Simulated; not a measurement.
# The complex N3V in C (Fd-3m) at charge 0, part 2 of 2

One charge state (0) of a complex in C (Fd-3m), run in a cell of 64 host atoms with 1 site emptied and 3 N put on sites of the host.

Plane-wave PAW DFT, PBE; relaxation and single points of a defect supercell.

So far: Starting point; Geometry, PBE.

## 3. Single point

Level of this step: plane-wave PAW DFT, PBE; single point of a neutral defect supercell on the structure relaxed with PBE.

This run also reports how far each state near the gap is spread, and the spin density at the nuclei.

File q0_M1.point/input.yaml:

```yaml
crystal:
  checkpoint: "../q0_M1.relax_smeared.run"
  host: checkpoint
basis:
  ecutwfc: 420
  xc_grid: 2
hamiltonian:
  xc: pbe
kpoints:
  mp_grid: { grid: [1, 1, 1] }
magnetization:
  spin_polarized: true
  initial_magnetization: 1
  spin_locking: { lock_magnetization: hard }
scf:
  occupations: { method: fermi_dirac, width: 0.01 }
  max_iter: 60
output:
  forces: true
  eigenvalues: true
  charged_corrections:
    epsilon: 5.85
    static_epsilon: 5.85
    defect_position: [0.5, 0.5, 0.5]
  eigenstates: { localisation: true }
  populations: true
  efg: {}
  band_densities: [{ bands: [v1, v1] }, { bands: [c1, c1] }]
  write_density: true
  write_potential: true
  volumetric_format: npy
checkpoint:
  read: "../q0_M1.relax_smeared.run"
  write: "../q0_M1.point.run"
  compress: false
  write_wavefunctions: false
  write_every: 100000
```

Command:

```sh
dft run input.yaml --threads 4 --pin off --max-ram 7536MiB --backend cpu --events-out ev --progress --plain --runs-dir out
```

Numbers of over 12 decimals in the logs are rounded to 6 here.

What it wrote:

```text
[...]
crystal.checkpoint: the structure is that of <dir>, a `relax` run, at its step 6: its result, under pbe at a charge of 0 e; 63 atoms read, 0 with a starting moment; crystal.structure_sha256 for this input is
[...]
Crystal: 63 atoms, lattice volume = 364.472 Å³
Basis set: ecut = 420 eV, 7123 PW (Γ), exchange–correlation on 96×96×96 points (8 copies of the dense FFT grid, shifted against one another)
Bands: 191, of which v1, the nominal top of the filled ones, is band 128 counted from 1 (127 counted from 0)
Symmetry: 1 space group operations
[...]
k-points: 1
[...]
Starting moments: Σ|m| = 1 μB on 63 of 63 sites; this step starts from the density that it was given
[...]
SCF iter   1: F=—  HF=-16190.371534 eV  |F-HF|=—  |Δ(HF+E_count)|=         —  Δρ=8.15e-7 (↑8.15e-7 ↓7.70e-7)  dr2=7.94e-9  dr2_m=3.71e-11  M=1.000 μB ∫|m|=1.158 μB  β_m=0.30  ethr=9.86e-12  ⟨swp⟩=4.5  Hψ=921  notcnv=0
[...]
SCF iter   2: F=-16190.371534 eV  HF=-16190.371534 eV  |F-HF|=2.07e-9  |Δ(HF+E_count)|=   1.53e-9  Δρ=5.98e-7 (↑5.98e-7 ↓5.79e-7)  dr2=4.38e-9  dr2_m=2.37e-11  M=1.000 μB ∫|m|=1.158 μB  ethr=3.11e-12  ⟨swp⟩=6.0  Hψ=1503  notcnv=0
SCF 1 converged in 2 iterations: F = -16190.371534 eV  dr2 = 4.38e-9
[...]
SCF converged after 2 iterations
Magnetization: 1.0000 μB (128.0000 up, 127.0000 down)
Absolute magnetization: 1.1580 μB (∫|ρ↑−ρ↓|, with the PAW one-centre terms)
[...]
Per-site moments (μB) at R_I (Å): [(0.000550549, 0.639781), (0.000248768, 0.634687), (0.00024841, 0.634674), [... 60 left out ...]
Free energy (F): -16190.371534 eV
[...]
Internal energy: -16190.371534 eV  (E = F + TS)
E sigma→0 (E₀):  -16190.371534 eV
Fermi energy:    14.755706 (↑ 15.606139, ↓ 14.410862) eV
[...]
--- Forces (eV/Å), atoms counted from 1 ---
  atom   1  C     -0.00090243    -0.00126176     0.00009779
  atom   2  C     -0.00162174     0.00227662     0.00346892
  [... 9 atoms left out ...]
  atom  12  C     -0.00011719    -0.00043947    -0.00465069
  [... 3 atoms left out ...]
  atom  16  N     -0.00455678    -0.00656581     0.00101508
  [... 2 atoms left out ...]
  atom  19  C     -0.00132946    -0.00134465     0.00352314
  [... 3 atoms left out ...]
  atom  23  N     -0.00374744     0.00244439    -0.00664170
  [... 10 atoms left out ...]
  atom  34  C     -0.00306156     0.00122234    -0.00364751
  [... 3 atoms left out ...]
  atom  38  N     -0.00382754    -0.00683712     0.00103449
  [... 18 atoms left out ...]
  atom  57  C     -0.00082665     0.00195574    -0.00095973
  atom  58  C     -0.00025258     0.00246479     0.00114392
  atom  59  C     -0.00009405    -0.00094362     0.00072097
  atom  60  C     -0.00406429    -0.00655434    -0.00365475
  [... 3 atoms left out ...]
  max |Σ_I F_I| component: 5.11e-6 eV/Å
--- PAW observables at the nuclei: V_zz in 10²¹ V/m², potentials from the cell's mean, atoms counted from 1 ---
  [... 22 lines on atoms farther from the defect left out ...]
  atom  12  C  V_zz =    +1.768839   η = 0.0127   by run symmetry: allowed
            electrostatic potential = -417.992678 V   contact ρ = 866.072545 e/Å³   contact ρ_s (e/Å³): all electrons -0.002807, valence +0.001498
  [... 6 lines on atoms farther from the defect left out ...]
  atom  16  N  V_zz =   -13.503268   η = 0.0143   by run symmetry: allowed
[...]
atom  19  C  V_zz =    +1.769590   η = 0.0129   by run symmetry: allowed
[...]
atom  23  N  V_zz =   -13.503204   η = 0.0144   by run symmetry: allowed
[...]
atom  34  C  V_zz =    +1.768988   η = 0.0126   by run symmetry: allowed
[...]
atom  38  N  V_zz =   -13.507570   η = 0.0143   by run symmetry: allowed
[...]
atom  57  C  V_zz =    -0.751673   η = 0.5670   by run symmetry: allowed
[...]
atom  58  C  V_zz =    -0.751581   η = 0.5679   by run symmetry: allowed
[...]
atom  59  C  V_zz =    -0.751726   η = 0.5676   by run symmetry: allowed
[...]
atom  60  C  V_zz =    -0.624047   η = 0.0007   by run symmetry: allowed
[...]
--- Band table (eV) ---
[...]
--- Löwdin populations: 63 sites ---
  site symbol       q [e]    m [muB]
     0      C      3.9894     0.0005
     1      C      3.9886     0.0006
  [... 9 atoms left out ...]
    11      C      3.8888     0.0023
  [... 3 atoms left out ...]
    15      N      5.1907     0.0284
  [... 2 atoms left out ...]
    18      C      3.8888     0.0023
  [... 3 atoms left out ...]
    22      N      5.1907     0.0284
  [... 10 atoms left out ...]
    33      C      3.8888     0.0023
  [... 3 atoms left out ...]
    37      N      5.1906     0.0284
  [... 18 atoms left out ...]
    56      C      3.9791    -0.0258
    57      C      3.9791    -0.0259
    58      C      3.9791    -0.0258
    59      C      4.0280     0.7229
  [... 3 atoms left out ...]
  spilling = 0.003838 (of n_electrons = 255.000000)
--- Band densities, each state counted as filled ---
  window                                       electrons  max residual (eV)  cut levels
  bands: [v1, v1]                    1.000000 + 1.000000             1.1e-5           0
  bands: [c1, c1]                    1.000000 + 1.000000             9.7e-6           0
```

Run time: 6.8 s. Hardware: 4 threads of Intel Xeon Platinum 8488C (Sapphire Rapids), shared host; peak memory 0.75 GiB; 25 s of CPU time.

From eigenstates.tsv, first k-point; energies on the run's zero. The participation number counts the atoms that a state is spread over, of 63; bands count from 0.

```csv
spin,band,energy (eV),occupation,participation,largest share on,share
down,121,10.628,1.00,10.0,N16,0.18
down,122,11.927,1.00,18.6,N16,0.19
down,123,11.927,1.00,18.6,N23,0.15
down,124,12.442,1.00,54.1,C60,0.05
down,125,13.406,1.00,14.3,N16,0.22
down,126,13.406,1.00,14.3,N38,0.21
down,127,15.409,0.00,4.1,C60,0.48
down,128,17.143,0.00,52.1,C19,0.03
down,129,17.254,0.00,53.5,C34,0.03
down,130,17.254,0.00,53.5,C12,0.04
down,131,17.451,0.00,53.9,C47,0.03
up,122,11.892,1.00,17.8,N16,0.20
up,123,11.892,1.00,17.8,N38,0.16
up,124,12.230,1.00,34.6,C60,0.12
up,125,13.368,1.00,15.1,N16,0.21
up,126,13.368,1.00,15.1,N38,0.21
up,127,14.103,1.00,5.6,C60,0.40
up,128,17.110,0.00,52.1,C19,0.03
up,129,17.247,0.00,53.9,C34,0.03
up,130,17.247,0.00,53.9,C12,0.04
up,131,17.443,0.00,54.1,C47,0.03
up,132,17.443,0.00,54.1,C26,0.03
```

Under PBE at the zone centre alone, the highest filled state is spin up, spread over 6 of 63 atoms, and the lowest empty one, 1.31 eV above it, is spin down, spread over 4 of 63 atoms.

Löwdin populations of the atoms near the centre, and their excess over far atoms of the same element, which can also hold differences between inequivalent host sites (the log counts sites from 0):

```csv
atom,distance from the centre (Å),electrons,excess
N23,1.67,5.191,-
N16,1.68,5.191,-
N38,1.68,5.191,-
C60,1.70,4.028,0.037
C57,2.50,3.979,-0.012
C19,2.50,3.889,-0.102
C59,2.51,3.979,-0.012
C12,2.51,3.889,-0.102
```

The largest moments in the atoms' spheres: C60 0.31, C62 0.03, C63 0.03, C61 0.03, N23 0.02, N16 0.02 μB.

Isotropic hyperfine couplings from the contact spin densities (Fermi contact term with core polarisation, no dipolar part), the largest:

```csv
atom,isotope,distance from the centre (Å),contact spin density (e/Å³),A (MHz)
C60,13C,1.70,1.04,173.0
C61,13C,3.90,0.237,39.5
C63,13C,3.90,0.237,39.5
C62,13C,3.90,0.237,39.4
C57,13C,2.50,-0.121,-20.1
C58,13C,2.51,-0.121,-20.1
C59,13C,2.51,-0.121,-20.1
N23,14N,1.67,0.186,8.9
N16,14N,1.68,0.186,8.9
N38,14N,1.68,0.185,8.9
```

Spin density in the ac plane at fractional y = 0.500, through the centre, with atoms of C within 0.45 Å of it.

Values in e/Å³, 11 rows by 16 columns, each cell a mean:
```
 0.005  0.001  0.000  0.000  0.000  0.001  0.000 -0.001  0.000  0.000  0.001  0.000  0.002  0.003  0.001  0.006
 0.001  0.002  0.001  0.000  0.000  0.001  0.001  0.000  0.000  0.001  0.002 -0.001  0.008  0.020  0.011  0.001
 0.000  0.000  0.000  0.000 -0.001 -0.001  0.000  0.000  0.002  0.002 -0.005 -0.012 -0.002  0.007  0.004  0.001
 0.000  0.000  0.000  0.000 -0.001  0.000  0.000  0.001  0.020  0.046  0.030 -0.011 -0.007  0.000  0.001  0.000
-0.001  0.000  0.001  0.000  0.000  0.001  0.000  0.001  0.025  0.064  0.062  0.018  0.000  0.001  0.001  0.000
-0.001  0.000  0.000  0.000  0.000  0.001  0.001  0.000  0.004  0.012  0.012  0.005  0.001  0.000  0.000 -0.001
 0.000  0.000  0.000  0.000  0.000  0.001  0.002  0.001  0.000  0.000  0.000  0.000  0.000  0.001  0.001  0.000
 0.000  0.000  0.001  0.001  0.003  0.001  0.000  0.001  0.001  0.001  0.000 -0.001 -0.001  0.001  0.001  0.001
 0.000  0.000  0.002  0.007  0.003  0.000  0.000  0.000  0.000  0.000  0.000 -0.001 -0.001  0.000  0.000  0.000
 0.002  0.003  0.001  0.001  0.001  0.000  0.000  0.000  0.000  0.001  0.000  0.000  0.000  0.001  0.001  0.000
 0.008  0.007  0.002  0.000  0.000  0.000  0.000 -0.001 -0.001 -0.001  0.000  0.000  0.000  0.001  0.002  0.004
```
Columns run along a (7.1 Å), rows up along c (7.1 Å). Atoms in or near the plane, at fractional coordinates: C at (0.00, 0.00), C at (0.25, 0.25), C at (0.00, 0.50), C at (0.25, 0.75), C at (0.50, 0.00), C at (0.75, 0.25), C at (0.75, 0.75).

Valence density in the ac plane at fractional y = 0.500, through the centre, with atoms of C within 0.45 Å of it. It is the smooth field of the valence electrons, not physical close to the nuclei.

Ten even steps from '0' (0.1 e/Å³) to '9' (1.8 e/Å³), each cell a mean:
```
97310002589731000258
54311112355431111235
22233333222223333222
00247863100124776310
00259983100025997310
00259863100025997310
11245532100013554311
33322111100011222233
86310000000000001247
98410000000000000259
97310000000000000258
54321111000011111235
22233322100012333322
00247753100013686310
00159973100015898310
00248973100025997310
11235543211124554311
33222222333332222233
86310002478631000247
98310002599831000259
```
Columns run along a (7.1 Å), rows up along c (7.1 Å). Atoms in or near the plane, at fractional coordinates: C at (0.00, 0.00), C at (0.25, 0.25), C at (0.00, 0.50), C at (0.25, 0.75), C at (0.50, 0.00), C at (0.75, 0.25), C at (0.75, 0.75).

Electrostatic potential energy in the ac plane at fractional y = 0.500, through the centre, with atoms of C within 0.45 Å of it. With pseudopotentials it is smooth inside the atoms' cores, unlike the true potential.

Values in eV, 11 rows by 16 columns, each cell a mean:
```
-29  -3  11  13  13  12   6 -19 -30  -3  11  13  13  12   7 -19
 11  11   9   1  -3   6  10  11  11  11   9   1  -2   7  10  11
 14  13   4 -39 -52 -14  11  14  15  13   3 -40 -52 -12  11  14
 12  11   8  -7 -15   4  14  16  16  15  10  -8 -15   3  10  12
-17   1  10  12  14  15  17  18  18  17  15  14  13  12   8  -9
-51 -13  10  14  15  17  18  19  19  18  17  16  14  13   4 -38
 -1   7  10  10  11  14  16  18  18  17  15  12  11  10   9   2
 13  12   6 -22 -35  -6  12  16  16  15   7 -23 -33  -4  10  13
 14  12   6 -29 -42 -10  10  13  14  12   4 -31 -42  -8  11  13
  6   9  10   9   7   9   9   7   6   9   9   8   7  10  10   8
-45 -10  11  13  14  12   4 -33 -45 -10  11  13  14  12   5 -33
```
Columns run along a (7.1 Å; values clipped at the 3rd and 97th percentile), rows up along c (7.1 Å). Atoms in or near the plane, at fractional coordinates: C at (0.00, 0.00), C at (0.25, 0.25), C at (0.00, 0.50), C at (0.25, 0.75), C at (0.50, 0.00), C at (0.75, 0.25), C at (0.75, 0.75).

From the caveats of place-levels on the PBE run of this state at the zone centre alone, each cut to its opening words:

- charge 0 (1 μB): its only k-point is the zone centre, where a defect's energies can be off by tenths of an eV or more
- charge 0 (1 μB): flagged: stability check not made

## 4. Outcome

| Item | Value |
| --- | --- |
| charge | 0 |
| total moment | 1.00 μB, locked in the input |
| energy gained in the first finished relaxation of this state as set up | 4.65 eV, from the randomly displaced start |
| largest displacement from the ideal sites | 0.16 Å |
| atoms nearest to the centre | N 1.67, N 1.68, N 1.68, C 1.70, C 2.50, C 2.50, C 2.51, C 2.51, C 2.51, C 2.51, C 2.51, C 2.52, C 2.52, C 2.52 Å |
| highest filled state at the first k-point | spin up, spread over 6 of 63 atoms |
| lowest empty state at the first k-point | 1.31 eV above it, spin down, spread over 4 of 63 atoms |
| largest contact hyperfine coupling | 173 MHz (13C, C60) |

In words: At charge 0 the cell relaxes by 4.65 eV from its start (a figure that depends in part on that start) in its first finished relaxation; after the last one (PBE) atoms stand up to 0.16 Å from the ideal sites; at the first k-point the highest filled state is spread over 6 of 63 atoms and the lowest empty one lies 1.31 eV above it. place-levels (PBE) holds charge 0 at 1 μB. The energy fell by 4.652 eV from the randomly displaced start; against the sites as typed, C60 ends farthest off, by 0.16 Å, once the mean shift is taken out. Limits: sampling at the zone centre alone can move energies of charged and open-shell states by tenths of an eV or more in cells of this size; the images are only 7.1 Å apart; PBE makes the gap too small and tends to spread out bound carriers.

[Logs are printed without paths, hosts, clocks, repeated set-up lines and the standing remarks that a program may print on its own settings, such as how far it seeks lower states.]

[Hosts, paths, dates, database ids (printed as entryN), source tags and the programs' standing remarks are cut or masked in the printed files.]

[A defect's name tells the site on which it was built; relaxed atoms can leave that site.]

[For some hosts the program warned that the k-mesh of the response run may be too coarse for force constants and the static dielectric constant; such warnings are not shown here.]
